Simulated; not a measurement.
# Deformation potentials of the E′ Raman mode in hexagonal WC and its shift in a stressed c-plane film

A hard film of hexagonal tungsten carbide can carry a large residual stress, and a Raman line that moves with strain offers a way to read it. The line here is the E′ mode, in which the tungsten and carbon planes slide against each other within the basal plane. Three things are asked: its two deformation potentials, the frequency they predict under hydrostatic pressure, and the shift for each GPa of stress in a film whose c axis stands normal to the surface. As an application, an upward shift of 0.5 cm⁻¹ is to be turned into a film stress.

| quantity | symbol | value | unit | origin |
| --- | --- | --- | --- | --- |
| frequency at rest | $\omega_0$ | 626.62 | cm⁻¹ | computed [1] |
| pressure of the withheld run | $P^*$ | 8.885 | GPa | computed [1] |
| its strain along a | $\varepsilon_{xx}^*$ | −0.7280 | % | computed [1] |
| its strain along c | $\varepsilon_{zz}^*$ | −0.5510 | % | computed [1] |
| nominal setting of that run (volume ratio) | $x^*$ | 0.98 | – | imposed in the run |
| shift read from a spectrum | $\Delta\omega$ | 0.5 | cm⁻¹ | chosen condition |

[1] Computed: unnamed code, plane waves and PAW, LDA, linear response at the zone centre, on cells relaxed at the same level.

The potentials come from four computed cells. On the biaxial path the stress acts in the plane and c is free; on the uniaxial path it acts along c and the plane is free.

Rows at ±1 % on the two paths (computed: unnamed code, plane waves and PAW, LDA, linear response at the zone centre, on cells relaxed at the same level):

| path | ε_xx (%) | ε_zz (%) | σ (GPa, tension +) | ω (cm⁻¹) |
| --- | --- | --- | --- | --- |
| biaxial | −1.000 | 0.394 | −9.800 | 639.34 |
| biaxial | 1.000 | −0.385 | 8.916 | 614.47 |
| uniaxial | 0.201 | −1.000 | −9.567 | 637.26 |
| uniaxial | −0.188 | 1.000 | 9.205 | 616.93 |

## A student's solution (contains a mistake)

The frequency is linear in the in-plane strain and in the strain along c. The differences between the rows of each path give

$$-24.87=0.04000\,a-0.007790\,b,\qquad -20.33=-0.007780\,a+0.02000\,b,$$

so $a=-886.9$ cm⁻¹ and $b=-1361$ cm⁻¹. For the strains of the pressure run,

$$\Delta\omega^*=\frac{2(-886.9)(-0.7280)+(-1361)(-0.5510)}{100}=20.4\ \text{cm}^{-1}.$$

The pressure is 8.885 GPa, so the line moves by $20.4/8.885=2.30$ cm⁻¹ for each GPa. A film line shifted up by 0.5 cm⁻¹ is under compression, and its stress is

$$\sigma=-\frac{0.5000}{2.30}=-0.217\ \text{GPa}.$$

## Tutor's comment: a film is free along c

The potentials and the pressure shift are right. The last line is wrong, because it uses the coefficient for hydrostatic pressure on a film. Pressure shortens both axes. In-plane compression of a film shortens a but lets c grow, and the growth of c lowers the frequency and offsets part of the rise.

The table gives the warning. In its first row an in-plane stress of −9.800 GPa raises the line from 626.62 to 639.34 cm⁻¹, which is about 13 cm⁻¹. A coefficient of 2.30 cm⁻¹/GPa would require about 23 cm⁻¹.

## Two symmetric strains, two potentials

Expand the frequency to first order in strain. In a crystal with one main axis, only two independent strains keep the symmetry: $\varepsilon_{xx}+\varepsilon_{yy}$, with both terms equal, and $\varepsilon_{zz}$. Neither splits the E′ pair, so one frequency describes it:

$$\Delta\omega=a\,(\varepsilon_{xx}+\varepsilon_{yy})+b\,\varepsilon_{zz}.$$

Both atoms of WC sit on positions fixed by symmetry, so these strains determine the whole geometry. The approximation is the neglect of second and higher orders.

Taking differences between +1 % and −1 % removes the rest frequency and almost all of the quadratic term. For the biaxial path,

$$X_1=\frac{2\,(1.000+1.000)}{100}=0.04000,\qquad Z_1=\frac{-0.385-0.394}{100}=-0.007790,$$

$$\Delta_1=614.47-639.34=-24.87\ \text{cm}^{-1}.$$

For the uniaxial path,

$$X_2=\frac{2\,(-0.188-0.201)}{100}=-0.007780,\qquad Z_2=\frac{1.000+1.000}{100}=0.02000,$$

$$\Delta_2=616.93-637.26=-20.33\ \text{cm}^{-1}.$$

The two equations $\Delta_i=aX_i+bZ_i$ can be solved because the paths mix the strains in different ratios. Cramer's rule gives

$$\det=X_1Z_2-X_2Z_1=7.394\times10^{-4},$$

$$a=\frac{\Delta_1Z_2-\Delta_2Z_1}{\det}=\frac{(-24.87)(0.02000)-(-20.33)(-0.007790)}{7.394\times10^{-4}}=-886.9\ \text{cm}^{-1},$$

$$b=\frac{X_1\Delta_2-X_2\Delta_1}{\det}=\frac{(0.04000)(-20.33)-(-0.007780)(-24.87)}{7.394\times10^{-4}}=-1361\ \text{cm}^{-1}.$$

## Pressure and film stress

For the pressure run the two products in the student's numerator are 1291 and 749.9. They have the same sign, and their sum divided by 100 is the shift of 20.4 cm⁻¹, which puts the line at $626.62+20.4=647.0$ cm⁻¹.

For the film, the biaxial rows already contain the free motion of c:

$$k_\sigma=\frac{\Delta_1}{\sigma_2-\sigma_1}=\frac{-24.87}{8.916-(-9.800)}=-1.33\ \text{cm}^{-1}/\text{GPa}.$$

Tension is positive, so tension lowers the line. The upward shift of 0.5 cm⁻¹ then stands for

$$\sigma=\frac{0.5000}{-1.33}=-0.376\ \text{GPa},\qquad \varepsilon_{xx}=\frac{0.5000\times2.000}{-24.87}=-0.0402\ \%.$$

The student's stress was little more than half of this.

| step | symbol | value | unit |
| --- | --- | --- | --- |
| change of ε_xx + ε_yy on the biaxial path | $X_1$ | 0.04000 | – |
| change of ε_zz on it | $Z_1$ | −0.007790 | – |
| change of ε_xx + ε_yy on the uniaxial path | $X_2$ | −0.007780 | – |
| change of ε_zz on it | $Z_2$ | 0.02000 | – |
| change on the biaxial path | $\Delta_1$ | −24.87 | cm⁻¹ |
| change on the uniaxial path | $\Delta_2$ | −20.33 | cm⁻¹ |
| determinant | $\det$ | 7.394×10⁻⁴ | – |
| potential a, for strain in the plane | $a$ | −886.9 | cm⁻¹ |
| potential b, for strain along c | $b$ | −1361 | cm⁻¹ |
| predicted shift | $\Delta\omega^*$ | 20.4 | cm⁻¹ |
| shift for each GPa of in-plane stress in a c-plane film | $k_\sigma$ | −1.33 | cm⁻¹/GPa |
| shift for each GPa of pressure, from the prediction | $k_P$ | 2.30 | cm⁻¹/GPa |
| in-plane stress that it stands for, tension positive | $\sigma$ | −0.376 | GPa |
| and the in-plane strain | $\varepsilon_{xx}$ | −0.0402 | % |

| quantity | estimate | reference | unit | estimate less reference |
| --- | --- | --- | --- | --- |
| shift under hydrostatic stress | 20.4 | 20.8 (a) | cm⁻¹ | −0.40 (−1.9 %) |

(a) Full calculation of the withheld run, as in [1].

## Curvature accounts for most of the small miss

The reference is a full linear-response calculation of the compressed cell in the same LDA. The estimate lies 0.40 cm⁻¹, or 1.9 %, below it. Since the strains were taken from that run, the comparison tests the linear two-potential law and neither the functional nor the elastic stiffness.

The four rows point to the cause. On each path compression raises the line by more than tension lowers it, so the mean of the two frequencies lies above the rest frequency: by roughly 0.3 cm⁻¹ on the biaxial path and roughly 0.5 cm⁻¹ on the uniaxial one. This excess is a quadratic term that raises the frequency. The potentials leave it out, but the compressed crystal has it. Full calculations under hydrostatic compression and expansion show the same: at the strains of the pressure run the quadratic term adds roughly 0.3 cm⁻¹, which has the sign of the miss and most of its size.

For use on a real film, the stress coefficient needs calibration on a sample under known stress. It varies inversely with the elastic stiffness, so an error in the LDA stiffness passes straight into it. The shift must also be measured from an unstressed sample: an error of only 1 % in the computed rest frequency would pass for a stress of several GPa. Unequal in-plane strains split the E′ pair and need a further potential.

## What the potentials say about WC

The near-linear response shows that strains of this size stiffen or soften the W–C bonding smoothly. The ratio of the potentials says more. Each tungsten atom has six carbon neighbours at a distance $d$ given by

$$d^2=\frac{a_0^2}{3}+\frac{c_0^2}{4},$$

where $a_0$ and $c_0$ are the lattice parameters. In WC they are nearly equal. Setting $c_0=a_0$ and differentiating gives

$$\frac{\delta d}{d}=\frac{2}{7}(\varepsilon_{xx}+\varepsilon_{yy})+\frac{3}{7}\,\varepsilon_{zz}.$$

If the frequency followed the bond length alone, $b/a$ would be 3/2 for equal axes, and roughly 1.4 for the computed cell, whose c axis is slightly the shorter. The computed potentials give $1361/886.9\approx1.5$. This rough agreement is a handy rule for this mode, but it does not show that the W–C distance alone governs the vibrations. In the full calculations the other optical mode, in which the planes move along c, has a ratio of roughly 2.2, so the direction of the motion relative to the strain matters too. The bond length still gives a simple picture of the film: when the plane is compressed, the growth of c restores part of the lost bond length, and the line moves less than it does under pressure.

Measured cost of this study's runs, whether or not they are used above (LDA, WC, 2 atoms, cutoff 420 eV), on shared hosts:

| run | k-mesh | hardware | runs | wall time |
| --- | --- | --- | --- | --- |
| cell relaxation | 9×9×8 | 4 threads of Arm Neoverse V2 | 1 | 2.9 s |
| cell relaxation | 18×18×14 | 4 threads of Arm Neoverse V2 | 1 | 7.6 s |
| cell relaxation | 18×18×16 | 4 threads of Arm Neoverse V2 | 17 | 7.5 to 30 s each |
| DFPT phonons | 18×18×16 | 4 threads of Arm Neoverse V2 | 17 | 19 to 22 s each |
| cell relaxation | 9×9×8 | 4 threads of Intel Xeon at 2.70GHz | 1 | 3.7 s |
| cell relaxation | 18×18×14 | 4 threads of Intel Xeon at 2.70GHz | 1 | 12 s |
| cell relaxation | 18×18×16 | 4 threads of Intel Xeon at 2.70GHz | 10 | 9.1 to 18 s each |
| DFPT phonons | 18×18×16 | 4 threads of Intel Xeon at 2.70GHz | 10 | 26 to 33 s each |

[Starting structures of one or more of these runs were taken from the Crystallography Open Database.]
